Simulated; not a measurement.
# CmPt2: valence-band photoemission

Wanted: projected DOS of CmPt2, weighted into photoemission and X-ray emission spectra, at several levels of theory.

Program: an electronic-structure code. Level of theory: DFT, PBE, plane-wave PAW, default files, scalar-relativistic, in the first sound run; inputs show where later runs differ. Results are calculated unless marked as measured.

In doubt: warnings of the run leave room for a lower electronic state, so energies may not be the lowest and differences between runs may mislead; an open 5f shell, unless half filled, can sit in one of many states, so energies may not be the lowest and differences between runs may mislead.

### Step 1. The starting structure

The structure is cubic, space group Fd-3m (No. 227). Conventional cell: a = 7.625 Å, b = 7.625 Å, c = 7.625 Å, α = 90.00°, β = 90.00°, γ = 90.00°. Cm has 12 Pt at 3.16 Å and 4 Cm at 3.30 Å nearest. Nearest to Pt lie 6 Pt at 2.70 Å and 6 Cm at 3.16 Å. Farther neighbours are not listed.

Structure file:

```cif
data_structure
_symmetry_space_group_name_H-M 'Fd-3m:1'
_symmetry_Int_Tables_number 227
_cell_length_a 7.6250
_cell_length_b 7.6250
_cell_length_c 7.6250
_cell_angle_alpha 90.000
_cell_angle_beta 90.000
_cell_angle_gamma 90.000
_cell_volume 443.32
loop_
_atom_site_label
_atom_site_type_symbol
_atom_site_symmetry_multiplicity
_atom_site_Wyckoff_symbol
_atom_site_fract_x
_atom_site_fract_y
_atom_site_fract_z
_atom_site_occupancy
Cm1 Cm 8 a 0.25000 0.25000 0.25000 1
Pt1 Pt 16 d 0.37500 0.62500 0.37500 1
```

### Step 2. Self-consistent run, DOS and bands

The base run gives the projected DOS, from which the spectra are built. The DOS is taken on a denser mesh than the density.

File input.yaml:

```yaml
crystal:
  lattice:
    - [0.0, 3.8125, 3.8125]
    - [3.8125, 0.0, 3.8125]
    - [3.8125, 3.8125, 0.0]
  atoms:
    - { symbol: Cm, position: [0.75, 0.75, 0.75], spin: 7.0 }
    - { symbol: Cm, position: [0.5, 0.5, 0.5], spin: 7.0 }
    - { symbol: Pt, position: [0.125, 0.625, 0.125] }
    - { symbol: Pt, position: [0.125, 0.125, 0.625] }
    - { symbol: Pt, position: [0.625, 0.125, 0.125] }
    - { symbol: Pt, position: [0.125, 0.125, 0.125] }
magnetization:
  spin_polarized: true
kpoints:
  mp_grid: { grid: [8, 8, 8] }
  band_path:
    path:
      - [[0.0, 0.0, 0.0], [0.5, 0.0, 0.5], [0.625, 0.25, 0.625]]
      - [[0.375, 0.375, 0.75], [0.0, 0.0, 0.0], [0.5, 0.5, 0.5], [0.5, 0.25, 0.75], [0.5, 0.0, 0.5]]
    npoints: 15
scf:
  occupations: { method: fermi_dirac, width: 0.05 }
  n_extra_bands: 16
hamiltonian:
  xc: pbe
  pseudopotentials: { kind: paw }
output:
  forces: true
  stress: true
  dos:
    projected: true
    de: 0.05
    e_range: [-28, 12]
    nscf_kmesh: { grid: [14, 14, 14] }
  fatbands: true
```

Run with:

```sh
dft run input.yaml --threads 4 --pin off --max-ram 12288MiB --backend cpu --events-out ev --progress --plain --runs-dir out
```

Numbers of over 12 decimals in the logs are rounded to 6 here.

The program printed:

```text
Warning: the band count 70 (scf.n_extra_bands) hosts the net moment |M| = 14.0000 μB (N_el = 108) but caps the reachable moment at 2·n_bands − N_el = 32.0000 μB, below the 74 bands that the automatic rule leaves for it — a moment growing past the seed, or the majority channel's smearing tail, pins there with fewer empty majority states than that count leaves; raise or omit scf.n_extra_bands unless the cap is intended
Cm: projections on atomic orbitals take those of the free atom [Xe 4f14 5d10] 5f7 6s2 6p6 6d1 7s2, of charge +0.00 (hamiltonian.pseudopotentials.projection_atoms); the dataset's partial waves leave at most 1.5e-4 of an orbital's norm unspanned inside its sphere
scf.n_extra_bands = 16 over 54 filled bands (N_el = 108.0): the run solves 70 bands
Engine: dft, x86_64-unknown-linux-gnu
Pseudopotentials: kind: paw
Pseudopotential: Cm, paw, valence charge 18, recommended cutoff 420 eV (normal), Cm.paw
Pseudopotential: Pt, paw, valence charge 18, recommended cutoff 420 eV (normal), Pt.paw
Functional definition: PBE
  parameter kappa = 0.804
  parameter beta = 0.066725
  exchange = pbe_x(kappa = kappa, mu = beta*pi^2/3)
  correlation = pbe_c(beta = beta)
Crystal: 6 atoms, lattice volume = 110.831 Å³
Basis set: ecut = 420 eV, 2109 PW (Γ), exchange–correlation on 80×80×80 points (8 copies of the dense FFT grid, shifted against one another)
Bands: 70, of which v1, the nominal top of the filled ones, is band 54 counted from 1 (53 counted from 0)
Symmetry: 48 space group operations
Space group: Fd-3m (ITA 227), of the structure as read, at distance tolerance 4.8e-5 Å
Magnetic group: BNS 227.128 (UNI 1630), of the structure as read, at distance tolerance 4.8e-5 Å
k-points: 29 of 512
Non-local potential: Cm, projectors of the file, l = 0: 3, l = 1: 2, l = 2: 2, l = 3: 3
Non-local potential: Pt, projectors of the file, l = 0: 3, l = 1: 2, l = 2: 2, l = 3: 1
PAW form: soft (Blöchl's): semilocal exchange-correlation on the pseudo side does not see the compensation charge
PAW one-centre angular grid: Cm, 590 points (default); XC on 64 Gauss nodes
PAW one-centre angular grid: Pt, 590 points (default); XC on 64 Gauss nodes
Initial density: superposition of atomic densities (chi_scale 0.1, normalization cell, long waves kept (reshape's long-wave potential 0.00 eV rms))
Starting moments: Σ|m| = 14 μB on 2 of 6 sites
Initial wavefunctions: pseudopotential atomic-orbital guess
Functional: x = pbe(κ = 0.804, μ = 0.219515), c = pbe(β = 0.066725)
SCF iter   1: F=—  HF=-82502.951943 eV  |F-HF|=—  |Δ(HF+E_count)|=         —  Δρ=1.20e-1 (↑1.20e-1 ↓1.17e-1)  dr2=1.40e2  dr2_m=1.51e-1  M=13.263 μB ∫|m|=14.143 μB  β_m=0.30  ethr=3.10e-3  ⟨swp⟩=4.1  Hψ=11620  notcnv=0
Mixer restart at iter 1: flushing history
preconditioner: auto → Kerker (q_TF=auto, 2.717 Å⁻¹)  [metal: Δε(μ)=0.012 eV  Ē_g=8.308 eV  σ=0.050 eV  W_gap=0.06  n_scr=26 (ndim 8)  ℏωp=29.9 eV  f_vac=0.000  D(μ)=7.33/eV (n_scr^D=64)]
spin=Collinear: Kerker preconditioning applied to the charge; magnetization (m = ρ↑ − ρ↓) channel mixes plain (no charge-response kernel on spin).
SCF iter   2: F=—  HF=-82488.975070 eV  |F-HF|=—  |Δ(HF+E_count)|=    1.40e1  Δρ=4.64e-2 (↑4.52e-2 ↓4.64e-2)  dr2=2.00e1  dr2_m=5.10e-2  M=13.271 μB ∫|m|=13.771 μB  β_m=0.38  ethr=3.10e-3  ⟨swp⟩=2.9  Hψ=8700  notcnv=0  defer=123
SCF iter   3: F=—  HF=-82486.516538 eV  |F-HF|=—  |Δ(HF+E_count)|=    2.46e0  Δρ=1.00e-2 (↑9.26e-3 ↓1.00e-2)  dr2=5.34e-1  dr2_m=7.93e-3  M=13.680 μB ∫|m|=13.730 μB  β_m=0.58  ethr=3.10e-3  ⟨swp⟩=2.2  Hψ=7278  notcnv=0  defer=119
SCF iter   4: F=—  HF=-82486.592888 eV  |F-HF|=—  |Δ(HF+E_count)|=   7.63e-2  Δρ=5.08e-3 (↑5.08e-3 ↓4.79e-3)  dr2=9.29e-2  dr2_m=2.24e-3  M=13.842 μB ∫|m|=13.863 μB  β_m=0.67  ethr=4.95e-4  ⟨swp⟩=2.4  Hψ=6518  notcnv=0  defer=129
SCF iter   5: F=—  HF=-82486.632606 eV  |F-HF|=—  |Δ(HF+E_count)|=   3.97e-2  Δρ=3.08e-3 (↑1.12e-3 ↓3.08e-3)  dr2=2.70e-2  dr2_m=1.81e-3  M=13.891 μB ∫|m|=13.914 μB  β_m=0.84  ethr=8.60e-5  ⟨swp⟩=2.1  Hψ=6544  notcnv=0  defer=129
SCF iter   6: F=—  HF=-82486.654521 eV  |F-HF|=—  |Δ(HF+E_count)|=   2.19e-2  Δρ=1.42e-3 (↑5.06e-4 ↓1.42e-3)  dr2=7.62e-3  dr2_m=3.40e-4  M=13.923 μB ∫|m|=13.953 μB  β_m=0.92  ethr=2.50e-5  ⟨swp⟩=2.0  Hψ=6999  notcnv=0  defer=129
SCF iter   7: F=—  HF=-82486.654531 eV  |F-HF|=—  |Δ(HF+E_count)|=   9.29e-6  Δρ=4.31e-4 (↑4.31e-4 ↓3.25e-4)  dr2=6.84e-4  dr2_m=3.03e-5  M=13.932 μB ∫|m|=13.966 μB  β_m=0.92  ethr=7.06e-6  ⟨swp⟩=2.0  Hψ=7190  notcnv=0  defer=129
SCF iter   8: F=—  HF=-82486.654833 eV  |F-HF|=—  |Δ(HF+E_count)|=   3.02e-4  Δρ=1.96e-4 (↑1.96e-4 ↓1.57e-4)  dr2=2.00e-4  dr2_m=2.56e-6  M=13.927 μB ∫|m|=13.959 μB  β_m=0.96  ethr=6.33e-7  ⟨swp⟩=2.0  Hψ=5705  notcnv=0  defer=129
SCF iter   9: F=—  HF=-82486.654803 eV  |F-HF|=—  |Δ(HF+E_count)|=   2.99e-5  Δρ=8.62e-5 (↑8.62e-5 ↓7.84e-5)  dr2=5.26e-5  dr2_m=1.60e-6  M=13.926 μB ∫|m|=13.958 μB  β_m=0.98  ethr=1.85e-7  ⟨swp⟩=1.1  Hψ=4066  notcnv=0  defer=129
SCF iter  10: F=—  HF=-82486.654794 eV  |F-HF|=—  |Δ(HF+E_count)|=   9.03e-6  Δρ=1.57e-5 (↑1.57e-5 ↓1.28e-5)  dr2=1.88e-6  dr2_m=1.47e-8  M=13.926 μB ∫|m|=13.958 μB  β_m=0.99  ethr=4.87e-8  ⟨swp⟩=2.5  Hψ=5780  notcnv=0  defer=129
SCF iter  11: F=—  HF=-82486.654794 eV  |F-HF|=—  |Δ(HF+E_count)|=   9.08e-8  Δρ=4.59e-6 (↑2.73e-6 ↓4.59e-6)  dr2=4.38e-8  dr2_m=4.36e-9  M=13.925 μB ∫|m|=13.957 μB  β_m=1.00  ethr=1.74e-9  ⟨swp⟩=1.7  Hψ=4819  notcnv=0  defer=129
SCF iter  12: F=-82486.654794 eV  HF=-82486.654794 eV  |F-HF|=5.22e-9  |Δ(HF+E_count)|=   7.89e-8  Δρ=1.47e-6 (↑1.47e-6 ↓8.75e-7)  dr2=8.78e-9  dr2_m=2.56e-10  M=13.925 μB ∫|m|=13.957 μB  ethr=4.06e-11  ⟨swp⟩=8.2  Hψ=13647  notcnv=0
SCF 1 converged in 12 iterations: F = -82486.654794 eV  dr2 = 8.78e-9
  greatest PAW one-centre occupation: 1.000 electrons in one spin orbital (limit 2), on the Pt atom at site 3 (counted from 0), in its partial waves of l = 0
the search or the solves at the SCF's close seem to have found levels that the self-consistency loop had missed (the run counts 1). By its estimate they hold under 1e-12 electrons; where the run keeps them, the occupations were computed again with them
WARN: an SCF from antiferromagnetic starting moments (-7.00, 7.00, 0.00, 0.00, 0.00, 0.00 Bohr magnetons, atom by atom) was not made, by what the run has read of turns of its moments that order reads lower: the deck asks for what bars it, or types moments that do (magnetization.spin_polarized, in the input reference, names some of the keys), or the run goes by scf.lower_state_search: light, the default, which as a rule tries one only behind a close that has lost an order of both signs, or on which an open d or half-filled 4f shell of a PAW file has lost a moment that was set nearer to Hund's than to what is left; [rest of the remark cut]
NSCF: frozen V_eff on 92 k-points
NSCF: frozen V_eff on 104 k-points
SCF converged after 12 iterations
Magnetization: 13.9252 μB (60.9626 up, 47.0374 down)
Absolute magnetization: 13.9603 μB (∫|ρ↑−ρ↓|, with the PAW one-centre terms)
Spin contamination: 0.1240 ħ² per cell (⟨S²⟩ above its minimum at these occupations)
Per-site moments (μB) at R_I (Å): [(6.705171, 1.303978), (6.705171, 1.303978), (0.027030, 1.112036), (0.027030, 1.112036), (0.027030, 1.112036), (0.027030, 1.112036)]
Free energy (F): -82486.654794 eV
Harris-Foulkes:  -82486.654794 eV  (|F-HF|=5.22e-9)
Internal energy: -82486.632763 eV  (E = F + TS)
E sigma→0 (E₀):  -82486.643779 eV
Entropy (-TS):   -0.022031 eV (-3.672 meV/atom)
Fermi energy:    21.515247 eV
--- Per-component energies (eV) ---
  E_band       = -384.513976
  E_kinetic    = 3277.457742
  E_local      = -9619.039888  (includes V_loc(G=0)·N_el)
  E_nonlocal   = 2359.451894
  E_hartree    = 3658.276198
  E_xc         = -1406.998417
  E_vxc        = -1606.269460  (∫ρ·V_xc dr)
  E_paw        = -65628.816927  (= ΣΔE_a)
  E_vpaw       = -2112.659663  (= ΣTr[D̂ρ^β])
  E_aug_tail   = 0.000660  (compensation charges beyond the density's cutoff)
  E_ewald      = -15126.964026
  E_smearing   = -0.022031  (= −TS)
  E_closure    = -0.000000  (closes the sum)
  Σ components = -82486.654794   (vs F -82486.654794, Δ=0.00e0)
--- Forces (eV/Å), atoms counted from 1 ---
  atom   1  Cm     0.00000000     0.00000000     0.00000000
  atom   2  Cm     0.00000000     0.00000000     0.00000000
  atom   3  Pt     0.00000000    -0.00000000    -0.00000000
  atom   4  Pt     0.00000000    -0.00000000     0.00000000
  atom   5  Pt     0.00000000    -0.00000000     0.00000000
  atom   6  Pt     0.00000000    -0.00000000    -0.00000000
  max |Σ_I F_I| component: 2.31e-18 eV/Å
--- Stress (GPa, compression-positive) ---
        8.462603      -0.000000       0.000000
       -0.000000       8.462603       0.000000
       -0.000000      -0.000000       8.462603
  P = ⅓ Tr σ = 8.4626 GPa (84.626 kbar)
--- Band table (eV; the first three rows and the last of 58) ---
  k-point 0 ↑: bands = [... 50 lower, 19.6485, 19.6485, 19.6485, 19.7910, 19.7910, 19.7910, 20.0791, 20.0791, ... 12 higher]
  k-point 1 ↑: bands = [... 50 lower, 19.4916, 19.4916, 19.5214, 19.6958, 19.6958, 19.8031, 20.4207, 20.4207, ... 12 higher]
  k-point 2 ↑: bands = [... 50 lower, 19.0551, 19.0551, 19.1457, 19.7231, 19.7651, 19.7651, 19.8323, 20.1292, ... 12 higher]
  k-point 28 ↓: bands = [... 50 lower, 22.2422, 22.2422, 22.5116, 22.5116, 22.5344, 22.5344, 22.7096, 22.7096, ... 12 higher]
```

Elapsed: 22 s, on 4 threads of Intel Xeon Platinum 8559C (Emerald Rapids), shared host; peak memory 1 GiB; 80 s of CPU time.

This step gave:

- free energy: -82486.6548 eV
- energy at zero smearing: -82486.6438 eV
- smearing term TS: 0.02203 eV
- Fermi energy: 21.52 eV
- magnetization: 13.93 μB
- absolute magnetization: 13.96 μB
- site moments: 6.705, 6.705, 0.02703, 0.02703, 0.02703, 0.02703 μB
- symmetry operations: 48
- pressure: 8.463 GPa
- zero of energy: Fermi level
- share of occupied states in no projected shell: 0.0079 of the occupied states in the window
- DOS at the Fermi level: 2.384 states/eV/cell

The electronic bands at the labelled points (eV, zero at the Fermi level; # counts the bands kept):

| point | up #35 | up #36 | up #37 | up #38 | down #21 | down #22 | down #23 | down #24 |
| --- | --- | --- | --- | --- | --- | --- | --- | --- |
| Γ | -0.17 | -0.17 | -0.17 | 0.48 | -0.01 | 0.26 | 0.26 | 0.26 |
| 0.47 of the way | -1.03 | -0.96 | -0.92 | -0.07 | -1.14 | -1.14 | -0.64 | 0.17 |
| X | -1.70 | -1.70 | -0.27 | -0.27 | -1.78 | -1.78 | -0.13 | -0.13 |
| 0.47 of the way | -1.73 | -1.56 | -0.29 | -0.12 | -1.75 | -1.57 | -0.17 | -0.03 |
| U | -1.54 | -1.23 | -0.43 | 0.32 | -1.66 | -1.27 | -0.35 | 0.21 |
| jump to K | -1.54 | -1.23 | -0.43 | 0.32 | -1.66 | -1.27 | -0.35 | 0.21 |
| 0.53 of the way | -1.02 | -0.94 | -0.39 | 0.54 | -1.02 | -0.80 | -0.41 | 0.20 |
| Γ | -0.17 | -0.17 | -0.17 | 0.48 | -0.01 | 0.26 | 0.26 | 0.26 |
| 0.47 of the way | -1.34 | -0.24 | 0.20 | 0.20 | -1.26 | -0.28 | 0.04 | 0.04 |
| L | -1.50 | 0.48 | 0.57 | 0.57 | -1.62 | -0.34 | 0.16 | 0.16 |
| 0.47 of the way | -1.50 | -0.55 | -0.13 | 0.77 | -1.60 | -0.64 | -0.38 | 0.24 |
| W | -1.19 | -1.19 | -0.15 | -0.15 | -1.35 | -1.35 | -0.13 | -0.13 |
| 0.53 of the way | -1.51 | -1.51 | -0.18 | -0.18 | -1.57 | -1.57 | -0.10 | -0.10 |
| X | -1.70 | -1.70 | -0.27 | -0.27 | -1.78 | -1.78 | -0.13 | -0.13 |

Of the projections kept (Cm s, Cm d, Cm f, Pt s, Pt d, not projected), the largest for each band there; the rest of the weight can lie on other orbitals:

| point | up #35 | up #36 | up #37 | up #38 | down #21 | down #22 | down #23 | down #24 |
| --- | --- | --- | --- | --- | --- | --- | --- | --- |
| Γ | Cm d 0.82 | Cm d 0.82 | Cm d 0.82 | Pt d 1.00 | not projected 0.47 | Cm d 0.68 | Cm d 0.68 | Cm d 0.68 |
| X | Pt d 0.84 | Pt d 0.84 | Cm d 0.36 | Cm d 0.36 | Pt d 0.98 | Pt d 0.98 | Cm d 0.34 | Cm d 0.34 |
| U | Pt d 0.92 | Pt d 0.95 | Pt d 0.69 | Cm d 0.32 | Pt d 0.97 | Pt d 0.95 | Pt d 0.59 | Cm f 0.41 |
| K | Pt d 0.92 | Pt d 0.95 | Pt d 0.69 | Cm d 0.32 | Pt d 0.97 | Pt d 0.95 | Pt d 0.59 | Cm f 0.41 |
| Γ | Cm d 0.82 | Cm d 0.82 | Cm d 0.82 | Pt d 1.00 | not projected 0.47 | Cm d 0.68 | Cm d 0.68 | Cm d 0.68 |
| L | Pt d 0.89 | Pt d 1.00 | Cm d 0.81 | Cm d 0.81 | Pt d 0.99 | Cm f 0.46 | Cm f 0.59 | Cm f 0.59 |

The DOS has structure finer than the step of the table below, so its rows give means over 1 eV, whole bins alone (the curve runs from -23.7 to 4.17 eV). Peaks (eV: height): total -2.7: 33.5, -2.5: 20.5, 1.0: 22.8, 1.3: 27.9; Pt 5d -4.5: 9.47, -4.3: 9.08, -2.2: 10.8, -1.9: 10.6; Cm 5f -2.7: 24.8, 0.7: 15.7, 1.0: 19.1, 1.3: 23.0; Cm 6d 0.3: 1.26, 1.3: 2.60, 2.0: 3.86, 2.8: 3.68; Pt 6s -7.6: 0.706, -6.0: 1.07, -2.5: 0.546, 2.8: 0.616.

* holds the states left over by the projection beside any projected weight of its own, shared among the starred shells. DOS against E, zero at the Fermi level; means over each step; 7 of 9 lines; values in states/eV/cell:

| E (eV) | total | Pt 5d | Cm 5f | Cm 6d | Pt 6s | Cm 7s | Pt 6p* |
| --- | --- | --- | --- | --- | --- | --- | --- |
| -23 | 0 | 0 | 0 | 0 | 0 | 0 | 0 |
| -22 | 3.95 | 0.0337 | 0.00193 | 0.0499 | 0.0505 | 0.0252 | 0.00125 |
| -21 | 2.05 | 0.0119 | 5.8e-4 | 0.0277 | 0.00229 | 0.00163 | 4.4e-4 |
| -20 | 1.89 | 0.0261 | 7.1e-4 | 0.0336 | 0.0484 | 0.00177 | 6.6e-4 |
| -19 | 4.11 | 0.0380 | 0.00223 | 0.0627 | 0.0254 | 0.0339 | 0.00142 |
| -18 | 0 | 0 | 0 | 0 | 0 | 0 | 0 |
| -17 | 0 | 0 | 0 | 0 | 0 | 0 | 0 |
| -16 | 0 | 0 | 0 | 0 | 0 | 0 | 0 |
| -15 | 0 | 0 | 0 | 0 | 0 | 0 | 0 |
| -14 | 0 | 0 | 0 | 0 | 0 | 0 | 0 |
| -13 | 0 | 0 | 0 | 0 | 0 | 0 | 0 |
| -12 | 0 | 0 | 0 | 0 | 0 | 0 | 0 |
| -11 | 0 | 0 | 0 | 0 | 0 | 0 | 0 |
| -10 | 0 | 0 | 0 | 0 | 0 | 0 | 0 |
| -9 | 0.191 | 0.0364 | 3.0e-4 | 0.00153 | 0.112 | 0.0384 | 7.2e-4 |
| -8 | 0.850 | 0.266 | 0.00107 | 0.0379 | 0.446 | 0.0742 | 0.00673 |
| -7 | 1.13 | 0.477 | 0.00143 | 0.113 | 0.462 | 0.0421 | 0.0107 |
| -6 | 5.17 | 3.44 | 0.0714 | 0.589 | 0.734 | 0.281 | 0.0261 |
| -5 | 8.61 | 6.98 | 0.222 | 0.590 | 0.387 | 0.308 | 0.0413 |
| -4 | 9.62 | 7.13 | 0.874 | 0.868 | 0.438 | 0.121 | 0.0754 |
| -3 | 18.4 | 6.09 | 10.9 | 0.786 | 0.364 | 0.132 | 0.101 |
| -2 | 10.4 | 7.43 | 2.03 | 0.515 | 0.250 | 0.0466 | 0.0763 |
| -1 | 3.61 | 2.52 | 0.206 | 0.506 | 0.0942 | 0.131 | 0.0987 |
| 0 | 3.59 | 1.28 | 0.664 | 0.850 | 0.112 | 0.418 | 0.166 |
| 1 | 15.4 | 1.40 | 11.8 | 1.73 | 0.109 | 0.128 | 0.141 |
| 2 | 5.47 | 1.25 | 0.793 | 2.69 | 0.343 | 0.0826 | 0.191 |
| 3 | 3.47 | 0.566 | 0.243 | 1.95 | 0.322 | 0.0569 | 0.200 |

This run's widths, added to any smearing of the DOS itself: Gaussian 0.45 eV, Lorentzian 0.1 eV plus 0.03 an eV of depth. The intensity by binding energy, zero at the Fermi level; values in % of the maximum within 13 eV:

| binding energy (eV) | 21.2 eV | 40.8 eV | 1486.7 eV | 9251.7 eV |
| --- | --- | --- | --- | --- |
| -1 | 1.12 | 0.833 | 0.469 | 0.836 |
| 0 | 14.4 | 8.44 | 4.11 | 8.56 |
| 1 | 33.0 | 22.4 | 9.64 | 20.5 |
| 2 | 93.1 | 72.8 | 37.8 | 65.1 |
| 3 | 95.9 | 92.7 | 87.9 | 91.8 |
| 4 | 87.3 | 63.1 | 28.2 | 57.2 |
| 5 | 83.4 | 60.1 | 23.1 | 53.6 |
| 6 | 44.9 | 30.1 | 11.7 | 29.9 |
| 7 | 9.94 | 6.46 | 2.68 | 7.96 |
| 8 | 4.52 | 3.05 | 1.37 | 4.69 |
| 9 | 1.35 | 0.976 | 0.479 | 1.66 |
| 10 | 0.569 | 0.447 | 0.222 | 0.702 |
| 11 | 0.375 | 0.320 | 0.163 | 0.596 |
| 12 | - | 0.259 | 0.135 | 0.602 |
| 13 | - | 0.232 | 0.124 | 0.680 |
| 14 | - | 0.230 | 0.126 | 0.848 |
| 15 | - | 0.259 | 0.144 | 1.17 |
| 16 | - | 0.347 | 0.197 | 1.87 |
| 17 | - | 0.619 | 0.356 | 3.79 |
| 18 | - | 2.30 | 1.34 | 15.3 |
| 19 | - | 8.44 | 4.92 | 57.0 |
| 20 | - | 4.77 | 2.78 | 32.0 |
| 21 | - | 5.11 | 2.98 | 34.7 |
| 22 | - | 8.72 | 5.09 | 59.2 |
| 23 | - | 1.85 | 1.08 | 12.4 |

Maxima picked by a test of local sharpness, so broad peaks and shoulders can be missing; peaks within 0.45 eV of a curve's cut are left out. Valence peaks, by row:

| photon energy (eV) | binding energy (eV) | height (% of the maximum within 13 eV) | main shell | its share (%) |
| --- | --- | --- | --- | --- |
| 21.2 | 4.5 | 90.65 | Pt 5d | 88.63 |
| 21.2 | 2.75 | 100 | Pt 5d | 66.85 |
| 21.2 | 0.5 | 38.66 | Pt 5d | 69.39 |
| 40.8 | 21.7 | 9.079 | Cm 6p | 96.5 |
| 40.8 | 4.5 | 65.35 | Pt 5d | 94.64 |
| 40.8 | 2.8 | 100 | Pt 5d | 51.16 |
| 40.8 | 0.55 | 24.06 | Pt 5d | 86.49 |
| 1487 | 21.7 | 5.301 | Cm 6p | 97.33 |
| 1487 | 2.8 | 100 | Cm 5f | 81.13 |
| 1487 | 0.5 | 10.88 | Pt 5d | 67.24 |
| 9252 | 21.7 | 61.83 | Cm 6p | 99.21 |
| 9252 | 19.35 | 57.55 | Cm 6p | 98.83 |
| 9252 | 4.45 | 58.03 | Pt 5d | 87.8 |
| 9252 | 2.8 | 100 | Cm 5f | 53.07 |
| 9252 | 0.5 | 23.56 | Pt 5d | 72.51 |

Shapes are the site's partial DOS without matrix elements, which overweights lines from ligand s bands. The intensity, Pt L-beta5 by emission energy less the core level's binding energy, zero at the Fermi level; read off at these points:

emission energy less the core level's binding energy (eV), intensity, Pt L-beta5 (% of the unpolarised maximum) and a bar:
```
    -23.5        2.6 
    -23.0        2.7 
    -22.5        2.9 
    -22.0        3.0 
    -21.5        3.2 
    -21.0        3.4 
    -20.5        3.6 
    -20.0        3.8 
    -19.5        4.0 
    -19.0        4.2 #
    -18.5        4.5 #
    -18.0        4.8 #
    -17.5        5.1 #
    -17.0        5.4 #
    -16.5        5.8 #
    -16.0        6.2 #
    -15.5        6.7 #
    -15.0        7.3 #
    -14.5        8.0 ##
    -14.0        8.7 ##
    -13.5        9.6 ##
    -13.0       10.6 ##
    -12.5       11.8 ###
    -12.0       13.3 ###
    -11.5       14.9 ####
    -11.0       16.9 ####
    -10.5       19.4 #####
    -10.0       22.3 ######
     -9.5       25.8 #######
     -9.0       30.0 ########
     -8.5       35.1 ##########
     -8.0       41.2 ############
     -7.5       48.3 ##############
     -7.0       56.4 #################
     -6.5       65.2 ###################
     -6.0       74.1 ######################
     -5.5       82.7 #########################
     -5.0       90.0 ###########################
     -4.5       95.6 #############################
     -4.0       99.0 ##############################
     -3.5      100.0 ##############################
     -3.0       98.7 ##############################
     -2.5       95.1 ############################
     -2.0       89.4 ###########################
     -1.5       82.0 ########################
     -1.0       73.4 ######################
     -0.5       64.4 ###################
      0.0       55.5 ################
      0.5       47.3 ##############
      1.0       40.2 ############
```

Sums over each group's atoms; left-over states aren't shared out by site. Site centres, by row:

| group | element | shell | occupied states | centre of occupied part (eV) | centre up to the window's top (eV) |
| --- | --- | --- | --- | --- | --- |
| Cm1 | Cm | 7s | 1.447 | -4.75 | -3.086 |
| Cm1 | Cm | 6p | 11.51 | -20.46 | -20.46 |
| Cm1 | Cm | 6d | 4.606 | -4.037 | -0.2522 |
| Cm1 | Cm | 5f | 14.45 | -2.834 | -0.9565 |
| Pt3 | Pt | 6s | 3.475 | -5.827 | -4.163 |
| Pt3 | Pt | 5d | 35.42 | -3.606 | -3.11 |

[end of part 1 of 4]

[Logs are printed without paths, hosts, clocks, repeated set-up lines and the standing remarks that a program may print on its own settings, such as how far it seeks lower states.]

[Hosts, paths, dates, database ids (printed as entryN), source tags and the programs' standing remarks are cut or masked in the printed files.]

[Maps of the electrostatic potential energy from the program leave out the sawtooth potential of an applied field or a dipole correction, so their vacuum need not be flat; work functions include it.]

[Peak lists hold at most the 14 tallest peaks of each spectrum; further lines can be left out.]
